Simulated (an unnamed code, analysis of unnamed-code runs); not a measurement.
# Migration in NbPO5 (P4/nmm): V_O hop (2.5 Å), charge +2, part 2 of 2

Wanted: path and barrier of a jump of O in NbPO5 (P4/nmm) at charge +2. The case: V_O hop (2.5 Å), in a cell of 112 host atoms with 1 O taken out.

unnamed code; plane-wave PAW DFT, PBEsol; nudged elastic band between two relaxed defect structures at fixed charge in a uniform background.

So far. Step 2 (Relaxation of the start point, charge +2): Among the atoms that came to bonding distance: O99–P91 1.58 Å (from 3.43). Step 3 (Relaxation of the end point, charge +2): Among the atoms that came to bonding distance: O42–P91 1.58 Å (from 3.44).

## (4) Nudged elastic band, charge +2

3 movable images are laid between the ends on a pair-potential path, which keeps atoms from colliding in the first guess. Each image feels the true force across the path and a spring force along it. The highest image is set to climb to the top of the path.

This step: plane-wave PAW DFT, PBEsol; nudged elastic band between two relaxed defect structures at fixed charge in a uniform background.

Contents of qp2_c112k1s.neb/input.yaml:

```yaml
crystal:
  lattice:
    - [0.0, 12.89658248, 8.14630219]
    - [12.89658248, 0.0, 8.14630219]
    - [6.44829124, 6.44829124, 0.0]
  atoms:
    - { symbol: Nb, position: [0.17853414, 0.4250757, 0.64829093] }
    - { symbol: Nb, position: [0.42923236, 0.1784062, 0.14474789] }
    - { symbol: Nb, position: [0.0685439, 0.31905412, 0.36110803] }
    - { symbol: Nb, position: [0.31928745, 0.07115943, 0.85731298] }
    - { symbol: P, position: [0.12323416, 0.12369166, 0.75211593] }
    - { symbol: P, position: [0.37503633, 0.37350873, 0.25433866] }
    - { symbol: P, position: [0.12588306, 0.12536815, 0.25037809] }
    - { symbol: P, position: [0.3770425, 0.37438551, 0.75169741] }
    - { symbol: O, position: [0.12732901, 0.22674158, 0.54798719] }
    - { symbol: O, position: [0.37858218, 0.47638248, 0.05107135] }
    - { symbol: O, position: [0.22546104, 0.13055617, 0.74126448] }
    - { symbol: O, position: [0.47849396, 0.38055268, 0.24093939] }
    - { symbol: O, position: [0.17666978, 0.42694625, 0.14627229] }
    - { symbol: O, position: [0.42722623, 0.17992993, 0.64361309] }
    - { symbol: O, position: [0.06896436, 0.31352571, 0.87153465] }
    - { symbol: O, position: [0.32173004, 0.07028474, 0.35942825] }
    - { symbol: O, position: [0.12931931, 0.23006672, 0.23540127] }
    - { symbol: O, position: [0.3839908, 0.47666439, 0.74119697] }
    - { symbol: O, position: [0.22600752, 0.13026811, 0.04454904] }
    - { symbol: O, position: [0.4811291, 0.38122459, 0.54507509] }
    - { symbol: O, position: [0.02061638, 0.11950412, 0.96018193] }
    - { symbol: O, position: [0.27166765, 0.36614848, 0.4631277] }
    - { symbol: O, position: [0.02040029, 0.1185793, 0.26669551] }
    - { symbol: O, position: [0.27486581, 0.37099782, 0.75755798] }
    - { symbol: O, position: [0.12004915, 0.02428589, 0.45647542] }
    - { symbol: O, position: [0.37013889, 0.27012497, 0.95821199] }
    - { symbol: O, position: [0.11724562, 0.02024343, 0.76578804] }
    - { symbol: O, position: [0.37109812, 0.27089291, 0.26286323] }
    - { symbol: Nb, position: [0.17766997, 0.92792512, 0.64341668] }
    - { symbol: Nb, position: [0.41738511, 0.67565587, 0.1463308] }
    - { symbol: Nb, position: [0.07311816, 0.81671201, 0.36149713] }
    - { symbol: Nb, position: [0.32097962, 0.56892836, 0.86196048] }
    - { symbol: P, position: [0.12479031, 0.6199102, 0.75658547] }
    - { symbol: P, position: [0.37010624, 0.87447297, 0.24967306] }
    - { symbol: P, position: [0.12378967, 0.61965737, 0.25821082] }
    - { symbol: P, position: [0.37526292, 0.88006787, 0.73862243] }
    - { symbol: O, position: [0.13074121, 0.72053484, 0.54877013] }
    - { symbol: O, position: [0.37958905, 0.97836182, 0.04030232] }
    - { symbol: O, position: [0.22826073, 0.62643142, 0.74289341] }
    - { symbol: O, position: [0.47187246, 0.87959777, 0.24224887] }
    - { symbol: O, position: [0.18151946, 0.92468384, 0.14159929] }
    - { symbol: O, position: [0.42825115, 0.6785413, 0.64523529] }
    - { symbol: O, position: [0.06935173, 0.8192875, 0.86173241] }
    - { symbol: O, position: [0.31151694, 0.56723227, 0.36272158] }
    - { symbol: O, position: [0.12956315, 0.72290126, 0.24581991] }
    - { symbol: O, position: [0.37983335, 0.98256212, 0.72862979] }
    - { symbol: O, position: [0.22688617, 0.62599776, 0.05208922] }
    - { symbol: O, position: [0.47814133, 0.88508855, 0.53380394] }
    - { symbol: O, position: [0.02205501, 0.61718523, 0.9603815] }
    - { symbol: O, position: [0.26665409, 0.8690178, 0.45489668] }
    - { symbol: O, position: [0.02089653, 0.6151769, 0.26686737] }
    - { symbol: O, position: [0.27138826, 0.86875678, 0.75845492] }
    - { symbol: O, position: [0.1163734, 0.51597871, 0.46678335] }
    - { symbol: O, position: [0.37278875, 0.77815689, 0.94296368] }
    - { symbol: O, position: [0.11801512, 0.51535191, 0.77215256] }
    - { symbol: O, position: [0.36647233, 0.77274414, 0.25408816] }
    - { symbol: Nb, position: [0.69123293, 0.42514928, 0.65067892] }
    - { symbol: Nb, position: [0.93650695, 0.18339077, 0.13492667] }
    - { symbol: Nb, position: [0.56992082, 0.31950236, 0.36393283] }
    - { symbol: Nb, position: [0.82089713, 0.06836548, 0.86599227] }
    - { symbol: P, position: [0.62705213, 0.12612241, 0.75292922] }
    - { symbol: P, position: [0.87268702, 0.3793924, 0.24639287] }
    - { symbol: P, position: [0.62410472, 0.1217508, 0.25927551] }
    - { symbol: P, position: [0.87822046, 0.37316123, 0.75490448] }
    - { symbol: O, position: [0.63062738, 0.22733802, 0.54869472] }
    - { symbol: O, position: [0.87706892, 0.48275787, 0.04216049] }
    - { symbol: O, position: [0.73142747, 0.13176544, 0.73768341] }
    - { symbol: O, position: [0.97260155, 0.38169689, 0.24576253] }
    - { symbol: O, position: [0.67871705, 0.42784504, 0.14405805] }
    - { symbol: O, position: [0.92726677, 0.17864456, 0.64961682] }
    - { symbol: O, position: [0.57488614, 0.32825244, 0.84285555] }
    - { symbol: O, position: [0.81991056, 0.06739764, 0.36694429] }
    - { symbol: O, position: [0.63071601, 0.223403, 0.25044422] }
    - { symbol: O, position: [0.87901559, 0.47734808, 0.7408642] }
    - { symbol: O, position: [0.72801369, 0.12547724, 0.05651887] }
    - { symbol: O, position: [0.97587618, 0.37993527, 0.54694303] }
    - { symbol: O, position: [0.52441043, 0.11788307, 0.9609621] }
    - { symbol: O, position: [0.76686348, 0.37647602, 0.44961299] }
    - { symbol: O, position: [0.5226749, 0.11866846, 0.26513683] }
    - { symbol: O, position: [0.7695697, 0.35921821, 0.78468149] }
    - { symbol: O, position: [0.62035127, 0.01748037, 0.46742492] }
    - { symbol: O, position: [0.872836, 0.27062768, 0.95983729] }
    - { symbol: O, position: [0.62457125, 0.02233788, 0.76018276] }
    - { symbol: O, position: [0.86933313, 0.27560165, 0.25605327] }
    - { symbol: Nb, position: [0.7023689, 0.94674034, 0.60823138] }
    - { symbol: Nb, position: [0.92992846, 0.67628354, 0.14589573] }
    - { symbol: Nb, position: [0.56767223, 0.82321513, 0.35251769] }
    - { symbol: Nb, position: [0.81603782, 0.57202955, 0.85808399] }
    - { symbol: P, position: [0.62199379, 0.62802432, 0.73952338] }
    - { symbol: P, position: [0.87712157, 0.8718017, 0.2542785] }
    - { symbol: P, position: [0.62022281, 0.70360977, 0.09296449] }
    - { symbol: P, position: [0.88724118, 0.87642157, 0.74650601] }
    - { symbol: O, position: [0.6321425, 0.73123035, 0.52885441] }
    - { symbol: O, position: [0.87981383, 0.97487906, 0.05259455] }
    - { symbol: O, position: [0.72436502, 0.62583686, 0.7360005] }
    - { symbol: O, position: [0.97869977, 0.87937381, 0.24484272] }
    - { symbol: O, position: [0.67701857, 0.93071937, 0.13618938] }
    - { symbol: O, position: [0.92558399, 0.67857931, 0.64132982] }
    - { symbol: O, position: [0.6040218, 0.80014878, 0.90184932] }
    - { symbol: O, position: [0.81646657, 0.56876162, 0.36265835] }
    - { symbol: O, position: [0.62518562, 0.7383522, 0.21387939] }
    - { symbol: O, position: [0.89076613, 0.97784695, 0.74059898] }
    - { symbol: O, position: [0.72156104, 0.6449827, 0.01747193] }
    - { symbol: O, position: [0.98997367, 0.87825783, 0.54593636] }
    - { symbol: O, position: [0.51900479, 0.6258709, 0.94190411] }
    - { symbol: O, position: [0.77375458, 0.86819638, 0.46110482] }
    - { symbol: O, position: [0.5155232, 0.62242826, 0.25084078] }
    - { symbol: O, position: [0.78762578, 0.87884066, 0.74103134] }
    - { symbol: O, position: [0.87131334, 0.77065334, 0.96031832] }
    - { symbol: O, position: [0.61470473, 0.52669497, 0.74424745] }
    - { symbol: O, position: [0.87134666, 0.76840649, 0.2672909] }
total_charge: 2
basis:
  ecutwfc: 420
  xc_grid: 2
hamiltonian:
  xc: pbesol
kpoints:
  mp_grid: { grid: [1, 1, 1], shift: [0.25, 0.25, 0.25] }
scf:
  occupations: { method: fixed }
  max_iter: 100
output:
  forces: true
neb:
  images: 3
  f_tol: 0.04
  climbing: true
  initial_path: idpp
  max_iterations: 45
  order_check: false
  final_atoms:
    - { symbol: Nb, position: [0.1799832, 0.4274423, 0.63991791] }
    - { symbol: Nb, position: [0.43164601, 0.17522953, 0.14441444] }
[... 17 atom lines left out ...]
    - { symbol: O, position: [0.47764662, 0.37714855, 0.54542632] }
[... 36 atom lines left out ...]
    - { symbol: Nb, position: [0.67637125, 0.43237192, 0.64773641] }
[... 8 atom lines left out ...]
    - { symbol: O, position: [0.87194938, 0.48141896, 0.05628474] }
[... 2 atom lines left out ...]
    - { symbol: O, position: [0.67966202, 0.4319406, 0.14317389] }
[... 8 atom lines left out ...]
    - { symbol: O, position: [0.76565585, 0.37127885, 0.46374516] }
[... 9 atom lines left out ...]
    - { symbol: Nb, position: [0.82315149, 0.55703262, 0.85542085] }
[... 2 atom lines left out ...]
    - { symbol: P, position: [0.5447258, 0.62812598, 0.41300465] }
[... 8 atom lines left out ...]
    - { symbol: O, position: [0.82048321, 0.56966072, 0.36186208] }
    - { symbol: O, position: [0.62598919, 0.73276866, 0.25517337] }
[... 1 atom line left out ...]
    - { symbol: O, position: [0.60333716, 0.52674577, 0.48845405] }
[... 3 atom lines left out ...]
    - { symbol: O, position: [0.50989816, 0.62323973, 0.29213337] }
[... 1 atom line left out ...]
    - { symbol: O, position: [0.86715016, 0.76714178, 0.96070207] }
[... 1 atom line left out ...]
    - { symbol: O, position: [0.86782401, 0.76995193, 0.26469163] }
```

Started as:

```console
dft run input.yaml --threads 32 --pin off --max-ram 84787MiB --backend cuda --events-out ev --progress --plain --runs-dir out --max-vram 78GiB
```

Numbers of over 12 decimals in the logs are rounded to 6 here.

What it wrote:

```text
[...]
Warning: neb: disabling space-group detection — the band's intermediate images generally break the endpoint symmetry, so the full k-mesh is solved, and no spatial operation symmetrises the density, except that a semilocal band can use its path's symmetry [...]
[...]
parallel-image band execution: 3 concurrent image workers
NEB image 0
[...]
Crystal: 111 atoms, lattice volume = 1354.908 Å³
Basis set: ecut = 420 eV, 26531 PW (Γ), exchange–correlation on 216×216×128 points (8 copies of the dense FFT grid, shifted against one another)
Bands: 491, of which v1, the nominal top of the filled ones, is band 380 counted from 1 (379 counted from 0)
Symmetry: 1 space group operations
k-points: 1
[...]
SCF iter   1: F=—  HF=-128168.148538 eV  |F-HF|=—  |Δ(HF+E_count)|=         —  Δρ=1.13e-2  dr2=1.68e0  ethr=1.77e-3  ⟨swp⟩=5.0  Hψ=1637  notcnv=0  defer=106
[...]
SCF iter   2: F=—  HF=-128167.844403 eV  |F-HF|=—  |Δ(HF+E_count)|=   3.04e-1  Δρ=4.55e-3  dr2=2.62e-1  ethr=2.22e-4  ⟨swp⟩=3.0  Hψ=763  notcnv=0  defer=109
[...]
SCF iter  12: F=-128167.809215 eV  HF=-128167.809215 eV  |F-HF|=1.51e-8  |Δ(HF+E_count)|=   2.40e-7  Δρ=1.89e-6  dr2=5.56e-8  ethr=1.32e-11  ⟨swp⟩=5.0  Hψ=1444  notcnv=0
SCF 1 converged in 12 iterations: F = -128167.809215 eV  dr2 = 5.56e-8
[...]
NSCF: frozen V_eff on 1 k-points
NEB image 4
[...]
SCF 2 converged in 12 iterations: F = -128167.809330 eV  dr2 = 6.41e-8
[...]
NEB end point (image 0): max|allowed force component| = 1.717e-2 eV/Å (the criterion of neb.relax_end_points is 1.000e-2)
NEB end point (image 4): max|allowed force component| = 6.313e-3 eV/Å (the criterion of neb.relax_end_points is 1.000e-2)
NEB image 1
[...]
SCF 3 converged in 12 iterations: F = -128164.798624 eV  dr2 = 4.61e-8
[...]
SCF 6 converged in 12 iterations: F = -128165.930188 eV  dr2 = 3.73e-8
[...]
SCF 9 converged in 12 iterations: F = -128166.331462 eV  dr2 = 3.61e-8
[...]
SCF 12 converged in 10 iterations: F = -128166.295405 eV  dr2 = 4.80e-8
[...]
SCF 15 converged in 10 iterations: F = -128166.083084 eV  dr2 = 7.94e-8
[...]
SCF 18 converged in 10 iterations: F = -128166.115348 eV  dr2 = 3.33e-8
[...]
SCF 21 converged in 10 iterations: F = -128166.122074 eV  dr2 = 5.69e-8
[...]
SCF 24 converged in 10 iterations: F = -128165.943685 eV  dr2 = 4.79e-8
[...]
SCF 27 converged in 9 iterations: F = -128166.026509 eV  dr2 = 3.15e-8
[...]
SCF 30 converged in 9 iterations: F = -128166.009331 eV  dr2 = 3.60e-8
[...]
SCF 33 converged in 8 iterations: F = -128166.040226 eV  dr2 = 1.90e-8
[...]
SCF 36 converged in 8 iterations: F = -128166.020712 eV  dr2 = 2.68e-8
[...]
SCF 39 converged in 8 iterations: F = -128166.007491 eV  dr2 = 2.34e-8
[...]
SCF 42 converged in 8 iterations: F = -128166.000992 eV  dr2 = 1.23e-8
[...]
SCF 45 converged in 8 iterations: F = -128165.992658 eV  dr2 = 1.83e-8
[...]
SCF 48 converged in 8 iterations: F = -128165.987216 eV  dr2 = 1.47e-8
[...]
SCF 51 converged in 8 iterations: F = -128165.980075 eV  dr2 = 2.70e-8
[...]
SCF 54 converged in 7 iterations: F = -128165.983920 eV  dr2 = 5.73e-8
[...]
SCF 57 converged in 8 iterations: F = -128165.275238 eV  dr2 = 7.57e-9
[...]
SCF 60 converged in 7 iterations: F = -128165.963749 eV  dr2 = 9.71e-8
[...]
SCF 63 converged in 6 iterations: F = -128165.971303 eV  dr2 = 9.97e-8
[...]
- { symbol: O, position: [0.359635, 0.776223, 0.959126] }
    - { symbol: O, position: [0.118601, 0.522069, 0.761253] }
    - { symbol: O, position: [0.369689, 0.772067, 0.261303] }
    - { symbol: Nb, position: [0.696218, 0.430602, 0.633856] }
    - { symbol: Nb, position: [0.930614, 0.174304, 0.148666] }
    - { symbol: Nb, position: [0.569188, 0.317174, 0.364311] }
    - { symbol: Nb, position: [0.820250, 0.067906, 0.861507] }
    - { symbol: P, position: [0.624873, 0.124190, 0.751673] }
    - { symbol: P, position: [0.879143, 0.369202, 0.252957] }
    - { symbol: P, position: [0.626460, 0.124845, 0.247312] }
    - { symbol: P, position: [0.878329, 0.370045, 0.752930] }
    - { symbol: O, position: [0.631469, 0.226863, 0.543728] }
    - { symbol: O, position: [0.880233, 0.469642, 0.048733] }
    - { symbol: O, position: [0.726308, 0.129730, 0.744604] }
    - { symbol: O, position: [0.983601, 0.378491, 0.232380] }
    - { symbol: O, position: [0.680443, 0.426088, 0.141679] }
    - { symbol: O, position: [0.930152, 0.174689, 0.641947] }
    - { symbol: O, position: [0.576643, 0.338225, 0.823889] }
    - { symbol: O, position: [0.821383, 0.066681, 0.364606] }
    - { symbol: O, position: [0.629989, 0.226230, 0.242964] }
    - { symbol: O, position: [0.886111, 0.480407, 0.721113] }
    - { symbol: O, position: [0.731453, 0.130388, 0.043361] }
    - { symbol: O, position: [0.974812, 0.376412, 0.545340] }
    - { symbol: O, position: [0.520819, 0.121225, 0.953722] }
    - { symbol: O, position: [0.778690, 0.368154, 0.457144] }
    - { symbol: O, position: [0.525781, 0.122951, 0.248921] }
    - { symbol: O, position: [0.767958, 0.362242, 0.784808] }
    - { symbol: O, position: [0.618873, 0.021328, 0.455337] }
    - { symbol: O, position: [0.872012, 0.273555, 0.960426] }
    - { symbol: O, position: [0.620193, 0.020825, 0.762371] }
    - { symbol: O, position: [0.869839, 0.264750, 0.273527] }
    - { symbol: Nb, position: [0.677592, 0.929053, 0.641680] }
    - { symbol: Nb, position: [0.931170, 0.679154, 0.141623] }
    - { symbol: Nb, position: [0.561518, 0.825847, 0.376576] }
    - { symbol: Nb, position: [0.817722, 0.552086, 0.872183] }
    - { symbol: P, position: [0.620550, 0.627788, 0.752959] }
    - { symbol: P, position: [0.873730, 0.872159, 0.254740] }
    - { symbol: P, position: [0.615116, 0.633082, 0.253075] }
    - { symbol: P, position: [0.867627, 0.868281, 0.763224] }
    - { symbol: O, position: [0.628970, 0.735482, 0.548333] }
    - { symbol: O, position: [0.879469, 0.973738, 0.047482] }
    - { symbol: O, position: [0.715989, 0.625061, 0.771128] }
    - { symbol: O, position: [0.976646, 0.876510, 0.244772] }
    - { symbol: O, position: [0.673321, 0.929007, 0.150964] }
    - { symbol: O, position: [0.910055, 0.671688, 0.682188] }
    - { symbol: O, position: [0.566635, 0.822297, 0.854262] }
    - { symbol: O, position: [0.822264, 0.567900, 0.364358] }
    - { symbol: O, position: [0.622016, 0.719100, 0.274445] }
    - { symbol: O, position: [0.871416, 0.971943, 0.751365] }
    - { symbol: O, position: [0.696270, 0.551918, 0.253381] }
    - { symbol: O, position: [0.970754, 0.877130, 0.553933] }
    - { symbol: O, position: [0.512786, 0.619587, 0.957238] }
    - { symbol: O, position: [0.771274, 0.868450, 0.459346] }
    - { symbol: O, position: [0.529364, 0.626181, 0.231208] }
    - { symbol: O, position: [0.762781, 0.856008, 0.784561] }
    - { symbol: O, position: [0.864817, 0.765473, 0.967204] }
    - { symbol: O, position: [0.623208, 0.532257, 0.735072] }
    - { symbol: O, position: [0.867327, 0.767964, 0.269330] }
```

The job ended after 34 s (1 × NVIDIA GB200 with 32 threads of Arm Neoverse V2, shared host; peak memory 2.6 GiB; 2.8 min of CPU time).

The column dr2 measures how far the density is from self-consistency, as an energy; F and HF (Harris–Foulkes) agree once it is small.

Images along the path:

| image | path (Å) | energy (eV) | O103: x, y, z (Å) |
| --- | --- | --- | --- |
| 0 | 0.000 | 0.0000 | 8.431, 9.418, 11.132 |
| 1 | 1.306 | 1.8356 | 8.502, 9.961, 10.724 |
| 2 | 2.612 | 2.5332 | 8.752, 10.613, 10.168 |
| 3 | 3.912 | 1.8379 | 9.404, 10.862, 9.608 |
| 4 | 5.212 | -0.0001 | 9.943, 10.931, 9.206 |

This step gave:

- free energy: -128165.2760 eV
- barrier forward: 2.533 eV
- barrier backward: 2.533 eV
- end less start: -1.15e-4 eV
- hop length: 2.878 Å

Track of the atom that was set to move:

| image | x (Å) | y (Å) | z (Å) | nearest neighbour | distance (Å) |
| --- | --- | --- | --- | --- | --- |
| 0 | 8.431 | 9.418 | 11.13 | P | 1.529 |
| 1 | 8.502 | 9.961 | 10.72 | P | 1.506 |
| 2 | 8.752 | 10.61 | 10.17 | P | 1.48 |
| 3 | 9.404 | 10.86 | 9.608 | P | 1.505 |
| 4 | 9.943 | 10.93 | 9.206 | P | 1.529 |

The band met its tolerance of 0.04 eV/Å after 21 iterations, with image 2 on top (the start counts as 0). O103, which moves farthest between the ends, has 1 P at 1.53 Å nearest at the start and 1 P at 1.48 Å at the top.

## (5) What came out

```json
{
 "barrier forward": "2.53 eV",
 "barrier backward": "2.53 eV",
 "end less start": "0.00 eV",
 "hop length": "2.88 Å",
 "band iterations, as the log counts them": "21"
}
```

What this shows: The top of the band lies 2.53 eV above the start and 2.53 eV above the end, which are alike in energy and neighbours. With an assumed prefactor of 1e13 per second it gives one hop a second along this one path at about 980 K; whether such hops link up through the crystal wasn't checked. The order of the top as a saddle was not checked for all atoms, so a bent path could be lower. No image-charge correction is applied; it largely cancels along a path if the charge stays localised alike. Limits: one k-point off the zone centre stands for the whole zone.

[Logs are printed without paths, hosts, clocks, repeated set-up lines and the standing remarks that a program may print on its own settings, such as how far it seeks lower states.]

[Hosts, paths, dates, database ids (printed as entryN), source tags and the programs' standing remarks are cut or masked in the printed files.]
